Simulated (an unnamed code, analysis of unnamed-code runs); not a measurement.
# Cl_O in SiO2 (P3_121), charge 0

One charge state (0) of a substitutional impurity in SiO2 (P3_121), run in a cell of 72 host atoms with 1 O taken out and 1 Cl put in.

Main program and level: unnamed code; plane-wave PAW DFT, PBE; relaxation and single points of a defect supercell.

### Step 1. The structure

The cell holds 72 atoms: 24 Si, 47 O and 1 Cl. Its edges and angles: a = 10.042 Å, b = 10.042 Å, c = 11.019 Å, α = 90.0°, β = 90.0°, γ = 120.0°. It derives from SiO2 (space group P3_121). Nearest the centre at fractional (0.293, 0.421, 0.564): Cl14 at 0.00 Å, Si10 at 1.63 Å, Si30 at 1.63 Å, O9 at 2.63 Å, O35 at 2.65 Å, O34 at 2.65 Å, O16 at 2.65 Å, O4 at 2.68 Å.

Known beforehand: the electronic dielectric constant, (2.49, 2.49, 2.52), and the static one, (4.64, 4.64, 4.86), computed on the host (DFPT, PBEsol, on the r2SCAN cell), and a cell off the functional's own equilibrium shifts the ionic part.

The cell's shortest repeat is 10.0 Å.

The total moment is held at 1 μB.

### Step 2. Relaxation, PBE

Each atom starts 0.05 Å or so off its site in a random direction. Forces are taken at the zone centre alone. The electron count is odd, so at least one spin is unpaired; this run locks the moment at 1 μB.

Input file q0_M1.relax_smeared/input.yaml:

```yaml
crystal:
  lattice:
    - [10.04161212, 0.0, 0.0]
    - [-5.02080606, 8.69629119, 0.0]
    - [0.0, 0.0, 11.01850023]
  atoms:
    - { symbol: Si, position: [0.26176461, 0.26176461, 0.0] }
    - { symbol: Si, position: [0.0, 0.23823539, 0.33333333] }
    - { symbol: Si, position: [0.23823539, 0.0, 0.16666667] }
    - { symbol: O, position: [0.1279374, 0.20722399, 0.39723509] }
    - { symbol: O, position: [0.29277601, 0.42071341, 0.06390176] }
    - { symbol: O, position: [0.07928659, 0.3720626, 0.23056842] }
    - { symbol: O, position: [0.20722399, 0.1279374, 0.10276491] }
    - { symbol: O, position: [0.3720626, 0.07928659, 0.26943158] }
    - { symbol: O, position: [0.42071341, 0.29277601, 0.43609824] }
    - { symbol: Si, position: [0.26176461, 0.26176461, 0.5] }
    - { symbol: Si, position: [0.0, 0.23823539, 0.83333333] }
    - { symbol: Si, position: [0.23823539, 0.0, 0.66666667] }
    - { symbol: O, position: [0.1279374, 0.20722399, 0.89723509] }
    - { symbol: Cl, position: [0.29277601, 0.42071341, 0.56390176] }
    - { symbol: O, position: [0.07928659, 0.3720626, 0.73056842] }
    - { symbol: O, position: [0.20722399, 0.1279374, 0.60276491] }
    - { symbol: O, position: [0.3720626, 0.07928659, 0.76943158] }
    - { symbol: O, position: [0.42071341, 0.29277601, 0.93609824] }
    - { symbol: Si, position: [0.26176461, 0.76176461, 0.0] }
    - { symbol: Si, position: [0.0, 0.73823539, 0.33333333] }
    - { symbol: Si, position: [0.23823539, 0.5, 0.16666667] }
    - { symbol: O, position: [0.1279374, 0.70722399, 0.39723509] }
    - { symbol: O, position: [0.29277601, 0.92071341, 0.06390176] }
    - { symbol: O, position: [0.07928659, 0.8720626, 0.23056842] }
    - { symbol: O, position: [0.20722399, 0.6279374, 0.10276491] }
    - { symbol: O, position: [0.3720626, 0.57928659, 0.26943158] }
    - { symbol: O, position: [0.42071341, 0.79277601, 0.43609824] }
    - { symbol: Si, position: [0.26176461, 0.76176461, 0.5] }
    - { symbol: Si, position: [0.0, 0.73823539, 0.83333333] }
    - { symbol: Si, position: [0.23823539, 0.5, 0.66666667] }
    - { symbol: O, position: [0.1279374, 0.70722399, 0.89723509] }
    - { symbol: O, position: [0.29277601, 0.92071341, 0.56390176] }
    - { symbol: O, position: [0.07928659, 0.8720626, 0.73056842] }
    - { symbol: O, position: [0.20722399, 0.6279374, 0.60276491] }
    - { symbol: O, position: [0.3720626, 0.57928659, 0.76943158] }
    - { symbol: O, position: [0.42071341, 0.79277601, 0.93609824] }
    - { symbol: Si, position: [0.76176461, 0.26176461, 0.0] }
    - { symbol: Si, position: [0.5, 0.23823539, 0.33333333] }
    - { symbol: Si, position: [0.73823539, 0.0, 0.16666667] }
    - { symbol: O, position: [0.6279374, 0.20722399, 0.39723509] }
    - { symbol: O, position: [0.79277601, 0.42071341, 0.06390176] }
    - { symbol: O, position: [0.57928659, 0.3720626, 0.23056842] }
    - { symbol: O, position: [0.70722399, 0.1279374, 0.10276491] }
    - { symbol: O, position: [0.8720626, 0.07928659, 0.26943158] }
    - { symbol: O, position: [0.92071341, 0.29277601, 0.43609824] }
    - { symbol: Si, position: [0.76176461, 0.26176461, 0.5] }
    - { symbol: Si, position: [0.5, 0.23823539, 0.83333333] }
    - { symbol: Si, position: [0.73823539, 0.0, 0.66666667] }
    - { symbol: O, position: [0.6279374, 0.20722399, 0.89723509] }
    - { symbol: O, position: [0.79277601, 0.42071341, 0.56390176] }
    - { symbol: O, position: [0.57928659, 0.3720626, 0.73056842] }
    - { symbol: O, position: [0.70722399, 0.1279374, 0.60276491] }
    - { symbol: O, position: [0.8720626, 0.07928659, 0.76943158] }
    - { symbol: O, position: [0.92071341, 0.29277601, 0.93609824] }
    - { symbol: Si, position: [0.76176461, 0.76176461, 0.0] }
    - { symbol: Si, position: [0.5, 0.73823539, 0.33333333] }
    - { symbol: Si, position: [0.73823539, 0.5, 0.16666667] }
    - { symbol: O, position: [0.6279374, 0.70722399, 0.39723509] }
    - { symbol: O, position: [0.79277601, 0.92071341, 0.06390176] }
    - { symbol: O, position: [0.57928659, 0.8720626, 0.23056842] }
    - { symbol: O, position: [0.70722399, 0.6279374, 0.10276491] }
    - { symbol: O, position: [0.8720626, 0.57928659, 0.26943158] }
    - { symbol: O, position: [0.92071341, 0.79277601, 0.43609824] }
    - { symbol: Si, position: [0.76176461, 0.76176461, 0.5] }
    - { symbol: Si, position: [0.5, 0.73823539, 0.83333333] }
    - { symbol: Si, position: [0.73823539, 0.5, 0.66666667] }
    - { symbol: O, position: [0.6279374, 0.70722399, 0.89723509] }
    - { symbol: O, position: [0.79277601, 0.92071341, 0.56390176] }
    - { symbol: O, position: [0.57928659, 0.8720626, 0.73056842] }
    - { symbol: O, position: [0.70722399, 0.6279374, 0.60276491] }
    - { symbol: O, position: [0.8720626, 0.57928659, 0.76943158] }
    - { symbol: O, position: [0.92071341, 0.79277601, 0.93609824] }
  host:
    repeats: [2, 2, 2]
    atoms:
      - { symbol: Si, position: [0.52352922, 0.52352922, 0.0] }
      - { symbol: Si, position: [0.0, 0.47647078, 0.66666667] }
      # ... 7 more atoms of the perfect host
basis:
  ecutwfc: 420
  xc_grid: 2
hamiltonian:
  xc: pbe
  pseudopotentials: { kind: paw, paw: { folder: soft_1 } }
kpoints:
  mp_grid: { grid: [1, 1, 1] }
magnetization:
  spin_polarized: true
  initial_magnetization: 1
  spin_locking: { lock_magnetization: hard }
scf:
  occupations: { method: fermi_dirac, width: 0.01 }
  max_iter: 60
output:
  forces: true
  charged_corrections:
    epsilon: [2.49, 2.49, 2.52]
    static_epsilon: [4.64, 4.64, 4.86]
    defect_position: [0.292776, 0.420713, 0.563902]
relax:
  f_tol: 0.01
  max_steps: 80
  random_displacement: { amplitude: 0.05, seed: 7222 }
checkpoint:
  write: "../q0_M1.relax_smeared.run"
  compress: false
  write_wavefunctions: true
  write_every: 100000
```

Run with:

```
$ dft run input.yaml --threads 4 --pin off --max-ram 7536MiB --backend cpu --events-out ev --progress --plain --runs-dir out
```

Numbers of over 12 decimals in the logs are rounded to 6 here.

Log:

```text
[... repeated set-up lines and file paths are left out, and long positions are rounded to six places ...]
Engine: dft, aarch64-unknown-linux-gnu
Pseudopotentials: kind: paw
Pseudopotential: Si, paw, valence charge 4, recommended cutoff 420 eV (normal), soft_1/Si.paw
Pseudopotential: O, paw, valence charge 6, recommended cutoff 420 eV (normal), soft_1/O.paw
Pseudopotential: Cl, paw, valence charge 7, recommended cutoff 420 eV (normal), soft_1/Cl.paw
Functional definition: PBE
  parameter kappa = 0.804
  parameter beta = 0.066725
  exchange = pbe_x(kappa = kappa, mu = beta*pi^2/3)
  correlation = pbe_c(beta = beta)
Crystal: 72 atoms, lattice volume = 962.188 Å³
Basis set: ecut = 420 eV, 18793 PW (Γ), exchange–correlation on 144×144×150 points (8 copies of the dense FFT grid, shifted against one another)
Bands: 265, of which v1, the nominal top of the filled ones, is band 193 counted from 1 (192 counted from 0)
Symmetry: 1 space group operations
k-points: 1
Non-local potential: Si, projectors of the file, l = 0: 2, l = 1: 2, l = 2: 1
Non-local potential: O, projectors of the file, l = 0: 2, l = 1: 2, l = 2: 1
Non-local potential: Cl, projectors of the file, l = 0: 2, l = 1: 2, l = 2: 1
PAW form: soft (Blöchl's): semilocal exchange-correlation on the pseudo side does not see the compensation charge
PAW one-centre angular grid: Si, 110 points (default); XC on 64 Gauss nodes
PAW one-centre angular grid: O, 110 points (default); XC on 64 Gauss nodes
PAW one-centre angular grid: Cl, 110 points (default); XC on 64 Gauss nodes
Initial density: superposition of atomic densities (chi_scale 0.1, normalization cell, long waves kept (reshape's long-wave potential 0.24 eV rms))
Starting moments: Σ|m| = 1 μB on 72 of 72 sites
Initial wavefunctions: pseudopotential atomic-orbital guess
Functional: x = pbe(κ = 0.804, μ = 0.219515), c = pbe(β = 0.066725)
SCF iter   1: F=—  HF=-43114.962317 eV  |F-HF|=—  |Δ(HF+E_count)|=         —  Δρ=6.43e-2 (↑6.34e-2 ↓6.43e-2)  dr2=1.43e2  dr2_m=3.89e-3  M=1.000 μB ∫|m|=1.002 μB  β_m=0.30  ethr=3.10e-3  ⟨swp⟩=8.0  Hψ=2798  notcnv=0  defer=10
preconditioner: auto → Resta (q_TF=auto, 2.342 Å⁻¹)  ε∞=3.1  [insulator: Δε(μ)=0.333 eV  Ē_g=13.985 eV  σ=0.010 eV  W_gap=1.00  n_scr=212 (ndim 8)  ℏωp=20.4 eV  f_vac=0.012  D(μ)=0.00/eV (n_scr^D=0)  ε∞_Penn≈3.1]
spin=Collinear: Resta preconditioning applied to the charge; magnetization (m = ρ↑ − ρ↓) channel mixes plain (no charge-response kernel on spin).
SCF iter   2: F=—  HF=-43082.221244 eV  |F-HF|=—  |Δ(HF+E_count)|=    3.27e1  Δρ=2.99e-2 (↑2.99e-2 ↓2.96e-2)  dr2=3.30e1  dr2_m=1.55e-1  M=1.000 μB ∫|m|=1.022 μB  β_m=0.42  ethr=3.10e-3  ⟨swp⟩=3.0  Hψ=1017  notcnv=0  defer=133
SCF iter   3: F=—  HF=-43075.524728 eV  |F-HF|=—  |Δ(HF+E_count)|=    6.70e0  Δρ=1.33e-2 (↑1.33e-2 ↓1.26e-2)  dr2=4.49e0  dr2_m=6.80e-2  M=1.000 μB ∫|m|=1.071 μB  β_m=0.48  ethr=3.10e-3  ⟨swp⟩=4.0  Hψ=890  notcnv=0  defer=133
SCF iter   4: F=—  HF=-43075.158065 eV  |F-HF|=—  |Δ(HF+E_count)|=   3.67e-1  Δρ=8.13e-3 (↑8.13e-3 ↓6.47e-3)  dr2=1.58e0  dr2_m=4.91e-2  M=1.000 μB ∫|m|=1.044 μB  β_m=0.56  ethr=1.17e-3  ⟨swp⟩=3.5  Hψ=531  notcnv=0  defer=133
SCF iter   5: F=—  HF=-43075.282133 eV  |F-HF|=—  |Δ(HF+E_count)|=   1.24e-1  Δρ=4.45e-3 (↑4.45e-3 ↓9.13e-4)  dr2=6.66e-1  dr2_m=4.19e-2  M=1.000 μB ∫|m|=1.054 μB  β_m=0.66  ethr=4.11e-4  ⟨swp⟩=3.0  Hψ=756  notcnv=0  defer=133
SCF iter   6: F=—  HF=-43075.341365 eV  |F-HF|=—  |Δ(HF+E_count)|=   5.92e-2  Δρ=4.72e-3 (↑4.72e-3 ↓4.97e-4)  dr2=7.31e-1  dr2_m=4.86e-2  M=1.000 μB ∫|m|=1.061 μB  β_m=0.64  ethr=1.73e-4  ⟨swp⟩=3.0  Hψ=524  notcnv=0  defer=133
SCF iter   7: F=—  HF=-43075.327566 eV  |F-HF|=—  |Δ(HF+E_count)|=   1.38e-2  Δρ=4.14e-3 (↑4.14e-3 ↓3.81e-4)  dr2=5.83e-1  dr2_m=3.68e-2  M=1.000 μB ∫|m|=1.054 μB  β_m=0.68  ethr=1.73e-4  ⟨swp⟩=2.5  Hψ=517  notcnv=0  defer=133
SCF iter   8: F=—  HF=-43075.303085 eV  |F-HF|=—  |Δ(HF+E_count)|=   2.45e-2  Δρ=5.21e-4 (↑5.21e-4 ↓1.81e-4)  dr2=4.08e-3  dr2_m=5.71e-4  M=1.000 μB ∫|m|=1.033 μB  β_m=0.84  ethr=1.51e-4  ⟨swp⟩=3.5  Hψ=420  notcnv=0  defer=133
SCF iter   9: F=—  HF=-43075.304362 eV  |F-HF|=—  |Δ(HF+E_count)|=   1.28e-3  Δρ=3.90e-4 (↑3.90e-4 ↓1.47e-4)  dr2=4.09e-3  dr2_m=3.33e-4  M=1.000 μB ∫|m|=1.034 μB  β_m=0.92  ethr=1.06e-6  ⟨swp⟩=2.5  Hψ=901  notcnv=0  defer=133
SCF iter  10: F=—  HF=-43075.305032 eV  |F-HF|=—  |Δ(HF+E_count)|=   6.71e-4  Δρ=3.11e-4 (↑3.11e-4 ↓2.20e-4)  dr2=2.57e-3  dr2_m=7.70e-5  M=1.000 μB ∫|m|=1.037 μB  β_m=0.74  ethr=1.06e-6  ⟨swp⟩=2.5  Hψ=795  notcnv=0  defer=133
SCF iter  11: F=—  HF=-43075.304795 eV  |F-HF|=—  |Δ(HF+E_count)|=   2.37e-4  Δρ=1.56e-4 (↑1.56e-4 ↓4.13e-5)  dr2=1.11e-3  dr2_m=4.17e-5  M=1.000 μB ∫|m|=1.038 μB  β_m=0.86  ethr=6.68e-7  ⟨swp⟩=2.5  Hψ=795  notcnv=0  defer=133
SCF iter  12: F=—  HF=-43075.304308 eV  |F-HF|=—  |Δ(HF+E_count)|=   4.87e-4  Δρ=4.38e-4 (↑4.38e-4 ↓2.17e-5)  dr2=6.36e-3  dr2_m=4.26e-4  M=1.000 μB ∫|m|=1.038 μB  β_m=0.93  ethr=2.89e-7  ⟨swp⟩=1.5  Hψ=467  notcnv=0  defer=133  recentre
SCF iter  13: F=—  HF=-43075.304246 eV  |F-HF|=—  |Δ(HF+E_count)|=   6.19e-5  Δρ=3.13e-4 (↑3.13e-4 ↓1.36e-5)  dr2=3.37e-3  dr2_m=2.14e-4  M=1.000 μB ∫|m|=1.038 μB  β_m=0.74  ethr=2.89e-7  ⟨swp⟩=2.0  Hψ=690  notcnv=0  defer=133
SCF iter  14: F=—  HF=-43075.304181 eV  |F-HF|=—  |Δ(HF+E_count)|=   6.54e-5  Δρ=1.49e-5 (↑1.49e-5 ↓5.58e-6)  dr2=7.06e-6  dr2_m=3.81e-7  M=1.000 μB ∫|m|=1.038 μB  β_m=0.67  ethr=2.89e-7  ⟨swp⟩=1.5  Hψ=398  notcnv=0  defer=133
SCF iter  15: F=—  HF=-43075.304182 eV  |F-HF|=—  |Δ(HF+E_count)|=   1.11e-6  Δρ=9.29e-6 (↑9.29e-6 ↓1.99e-6)  dr2=2.34e-6  dr2_m=2.02e-7  M=1.000 μB ∫|m|=1.038 μB  β_m=0.83  ethr=6.49e-10  ⟨swp⟩=5.0  Hψ=1855  notcnv=0
SCF iter  16: F=-43075.304182 eV  HF=-43075.304182 eV  |F-HF|=5.85e-8  |Δ(HF+E_count)|=   8.10e-8  Δρ=2.08e-6 (↑2.08e-6 ↓1.49e-6)  dr2=1.03e-7  dr2_m=4.98e-9  M=1.000 μB ∫|m|=1.038 μB  ethr=6.08e-10  ⟨swp⟩=4.0  Hψ=1432  notcnv=0
SCF 1 converged in 16 iterations: F = -43075.304182 eV  dr2 = 1.03e-7
  greatest PAW one-centre occupation: 0.928 electrons in one spin orbital (limit 2), on the Cl atom at site 13 (counted from 0), in its partial waves of l = 0
relax step   1: F+E_penalty+E_count = -43075.30418212 eV  Δ(F+E_penalty+E_count) = +0.000e0 eV  max|allowed force component| = 2.193e1 eV/Å  Δτ_max = 0.0000 Å  (16 SCF iters, dr2 threshold 2.50e-6 eV, accepted)
[... the SCF cycles and remarks between the steps are left out from here to the last step ...]
[...]
relax step  27: F+E_penalty+E_count = -43086.62301589 eV  Δ(F+E_penalty+E_count) = +1.692e-3 eV  max|allowed force component| = 2.538e-1 eV/Å  Δτ_max = 0.0516 Å  (10 SCF iters, rejected (line search))
relax step  28: F+E_penalty+E_count = -43086.63314683 eV  Δ(F+E_penalty+E_count) = -8.439e-3 eV  max|allowed force component| = 5.946e-2 eV/Å  Δτ_max = 0.0252 Å  (8 SCF iters, accepted)
relax step  29: F+E_penalty+E_count = -43086.63513869 eV  Δ(F+E_penalty+E_count) = -1.992e-3 eV  max|allowed force component| = 3.278e-2 eV/Å  Δτ_max = 0.0399 Å  (8 SCF iters, dr2 threshold 2.21e-7 eV, accepted)
relax step  30: F+E_penalty+E_count = -43086.63522684 eV  Δ(F+E_penalty+E_count) = -8.815e-5 eV  max|allowed force component| = 6.997e-2 eV/Å  Δτ_max = 0.0332 Å  (8 SCF iters, accepted)
relax step  31: F+E_penalty+E_count = -43086.63633740 eV  Δ(F+E_penalty+E_count) = -1.111e-3 eV  max|allowed force component| = 2.569e-2 eV/Å  Δτ_max = 0.0162 Å  (6 SCF iters, dr2 threshold 1.49e-6 eV, accepted)
relax step  32: F+E_penalty+E_count = -43086.63647079 eV  Δ(F+E_penalty+E_count) = -1.334e-4 eV  max|allowed force component| = 1.348e-2 eV/Å  Δτ_max = 0.0063 Å  (6 SCF iters, accepted)
relax step  33: F+E_penalty+E_count = -43086.63638491 eV  Δ(F+E_penalty+E_count) = +8.588e-5 eV  max|allowed force component| = 4.571e-2 eV/Å  Δτ_max = 0.0132 Å  (8 SCF iters, rejected (line search))
relax step  34: F+E_penalty+E_count = -43086.63655535 eV  Δ(F+E_penalty+E_count) = -8.456e-5 eV  max|allowed force component| = 1.687e-2 eV/Å  Δτ_max = 0.0049 Å  (7 SCF iters, accepted)
relax step  35: F+E_penalty+E_count = -43086.63638791 eV  Δ(F+E_penalty+E_count) = +1.674e-4 eV  max|allowed force component| = 2.850e-2 eV/Å  Δτ_max = 0.0121 Å  (7 SCF iters, rejected (line search))
SCF iter   1: F=—  HF=-43086.637537 eV  |F-HF|=—  |Δ(HF+E_count)|=         —  Δρ=1.78e-4 (↑1.76e-4 ↓1.78e-4)  dr2=8.61e-4  dr2_m=5.26e-6  M=1.000 μB ∫|m|=1.046 μB  β_m=0.30  ethr=2.07e-6  ⟨swp⟩=5.0  Hψ=1275  notcnv=0  defer=131
SCF iter   2: F=—  HF=-43086.637376 eV  |F-HF|=—  |Δ(HF+E_count)|=   1.61e-4  Δρ=1.27e-4 (↑1.25e-4 ↓1.27e-4)  dr2=4.49e-4  dr2_m=2.89e-6  M=1.000 μB ∫|m|=1.046 μB  β_m=0.65  ethr=2.24e-7  ⟨swp⟩=1.0  Hψ=610  notcnv=0  defer=131
SCF iter   3: F=—  HF=-43086.637279 eV  |F-HF|=—  |Δ(HF+E_count)|=   9.67e-5  Δρ=5.53e-5 (↑5.53e-5 ↓5.50e-5)  dr2=7.81e-5  dr2_m=8.17e-8  M=1.000 μB ∫|m|=1.046 μB  β_m=0.53  ethr=1.17e-7  ⟨swp⟩=2.0  Hψ=738  notcnv=0  defer=131
SCF iter   4: F=—  HF=-43086.636643 eV  |F-HF|=—  |Δ(HF+E_count)|=   6.36e-4  Δρ=1.77e-5 (↑1.77e-5 ↓1.74e-5)  dr2=6.09e-6  dr2_m=3.15e-8  M=1.000 μB ∫|m|=1.046 μB  β_m=0.77  ethr=2.03e-8  ⟨swp⟩=2.0  Hψ=692  notcnv=0  defer=131
SCF iter   5: F=—  HF=-43086.636643 eV  |F-HF|=—  |Δ(HF+E_count)|=   5.09e-8  Δρ=6.75e-6 (↑6.75e-6 ↓6.69e-6)  dr2=1.35e-6  dr2_m=1.90e-9  M=1.000 μB ∫|m|=1.046 μB  β_m=0.76  ethr=1.58e-9  ⟨swp⟩=2.0  Hψ=768  notcnv=0  defer=131
SCF iter   6: F=—  HF=-43086.636643 eV  |F-HF|=—  |Δ(HF+E_count)|=   2.35e-7  Δρ=2.52e-6 (↑2.52e-6 ↓2.52e-6)  dr2=1.81e-7  dr2_m=1.08e-10  M=1.000 μB ∫|m|=1.046 μB  β_m=0.72  ethr=3.52e-10  ⟨swp⟩=2.0  Hψ=674  notcnv=0  defer=131
SCF iter   7: F=-43086.636643 eV  HF=-43086.636643 eV  |F-HF|=1.22e-8  |Δ(HF+E_count)|=   2.81e-8  Δρ=1.03e-6 (↑1.03e-6 ↓1.01e-6)  dr2=2.83e-8  dr2_m=1.99e-11  M=1.000 μB ∫|m|=1.046 μB  ethr=2.60e-11  ⟨swp⟩=4.0  Hψ=1569  notcnv=0
SCF 36 converged in 7 iterations: F = -43086.636643 eV  dr2 = 2.83e-8
relax step  36: F+E_penalty+E_count = -43086.63664277 eV  Δ(F+E_penalty+E_count) = -8.742e-5 eV  max|allowed force component| = 5.637e-3 eV/Å  Δτ_max = 0.0060 Å  (7 SCF iters, accepted)
NSCF: frozen V_eff on 1 k-points
the band table was solved once a step of the walk had ended and its energy, with any forces and stress, was formed, with the checks that follow a solve (2530 applications of the Hamiltonian). They found nothing against the state; [...]
SCF converged after 7 iterations
Stability checked in part: among states of this total moment the steps that led to this state did not find it unstable. No probe was made; neither looks for a lower state of another moment (fixed_total_moment; see scf.lower_state_search)
Magnetization: 1.0000 μB (193.0000 up, 192.0000 down)
Absolute magnetization: 1.0471 μB (∫|ρ↑−ρ↓|, with the PAW one-centre terms)
Spin contamination: 0.0021 ħ² per cell (⟨S²⟩ above its minimum at these occupations)
Per-site moments (μB) at R_I (Å): [(4.5204415118232353e-5, 0.670875), (-0.000304031, 0.666482), (5.397333225282694e-5, 0.665465), [... 69 left out ...]
Free energy (F): -43086.636643 eV
Harris-Foulkes:  -43086.636643 eV  (|F-HF|=1.22e-8)
Internal energy: -43086.636643 eV  (E = F + TS)
E sigma→0 (E₀):  -43086.636643 eV
Fermi energy:    6.296647 (↑ 6.745308, ↓ 4.604221) eV
--- Per-component energies (eV) ---
  E_band       = -1768.274652
  E_kinetic    = 9291.329363
  E_local      = -23920.414199  (includes V_loc(G=0)·N_el)
  E_nonlocal   = 3012.957520
  E_hartree    = 8792.195413
  E_xc         = -4852.680568
  E_vxc        = -5590.899444  (∫ρ·V_xc dr)
  E_paw        = -20638.011821  (= ΣΔE_a)
  E_vpaw       = -2145.676041  (= ΣTr[D̂ρ^β])
  E_aug_tail   = 0.039270  (compensation charges beyond the density's cutoff)
  E_ewald      = -14772.051622
  E_smearing   = -0.000000  (= −TS)
  E_closure    = 0.000000  (closes the sum)
  Σ components = -43086.636643   (vs F -43086.636643, Δ=0.00e0)
--- Forces (eV/Å), atoms counted from 1 ---
  atom   1  Si    -0.00039090    -0.00130045    -0.00035685
  atom   2  Si    -0.00053925    -0.00163348    -0.00185489
  [... 1 atom left out ...]
  atom   4  O      0.00127340     0.00081393     0.00133050
  [... 4 atoms left out ...]
  atom   9  O      0.00073262     0.00071344    -0.00131990
  atom  10  Si     0.00290299    -0.00115020    -0.00043424
  [... 3 atoms left out ...]
  atom  14  Cl     0.00563663    -0.00178451    -0.00196138
  atom  15  O     -0.00027031    -0.00175000    -0.00108393
  atom  16  O     -0.00110422     0.00133860     0.00058359
  [... 9 atoms left out ...]
  atom  26  O      0.00176840    -0.00025494     0.00287791
  [... 3 atoms left out ...]
  atom  30  Si    -0.00442511     0.00244151     0.00057266
  [... 3 atoms left out ...]
  atom  34  O      0.00078998     0.00043190    -0.00129969
  atom  35  O      0.00116114     0.00083929     0.00069591
  [... 37 atoms left out ...]
  max |Σ_I F_I| component: 5.99e-5 eV/Å
--- Band table (eV) ---
  k-point 0 ↑: bands = ["-17.1299", "-16.7594", "-16.6992", "-16.6923", [... 257 left out ...] "13.6153", "13.6307", "13.6810", "13.7391"]
  k-point 0 ↓: bands = ["-17.1275", "-16.7556", "-16.6982", "-16.6915", [... 257 left out ...] "13.6338", "13.6665", "13.6898", "13.7528"]
--- Relaxed structure (36 steps of the walk, 29 accepted, 0 SCFs on fresh bases) ---
  F+E_penalty+E_count = -43086.63664277 eV   max|allowed force component| = 5.637e-3 eV/Å
  atoms:
    - { symbol: Si, position: [0.265243, 0.271508, -0.002368] }
    - { symbol: Si, position: [-0.001287, 0.226016, 0.321277] }
    [... 1 atom left out ...]
    - { symbol: O, position: [0.122179, 0.176432, 0.368134] }
    [... 4 atoms left out ...]
    - { symbol: O, position: [0.414989, 0.281058, 0.438134] }
    - { symbol: Si, position: [0.242360, 0.242619, 0.484657] }
    [... 3 atoms left out ...]
    - { symbol: Cl, position: [0.406553, 0.497633, 0.613021] }
    - { symbol: O, position: [0.078300, 0.363503, 0.724938] }
    - { symbol: O, position: [0.189442, 0.110198, 0.590975] }
    [... 9 atoms left out ...]
    - { symbol: O, position: [0.370480, 0.571772, 0.272430] }
    [... 3 atoms left out ...]
    - { symbol: Si, position: [0.232417, 0.521032, 0.688627] }
    [... 3 atoms left out ...]
    - { symbol: O, position: [0.190315, 0.619092, 0.596065] }
    - { symbol: O, position: [0.323638, 0.609542, 0.810319] }
    [... 37 atoms left out ...]
```

Wall time 5.9 min (4 threads of Arm Neoverse V2, shared host); peak memory 1.7 GiB.

(Continued in part 2 of 2.)

[Logs are printed without paths, hosts, clocks, repeated set-up lines and the standing remarks that a program may print on its own settings, such as how far it seeks lower states.]

[Hosts, paths, dates, database ids (printed as entryN), source tags and the programs' standing remarks are cut or masked in the printed files.]

[A defect's name tells the site on which it was built; relaxed atoms can leave that site.]

[For some hosts the program warned that the k-mesh of the response run may be too coarse for force constants and the static dielectric constant; such warnings are not shown here.]
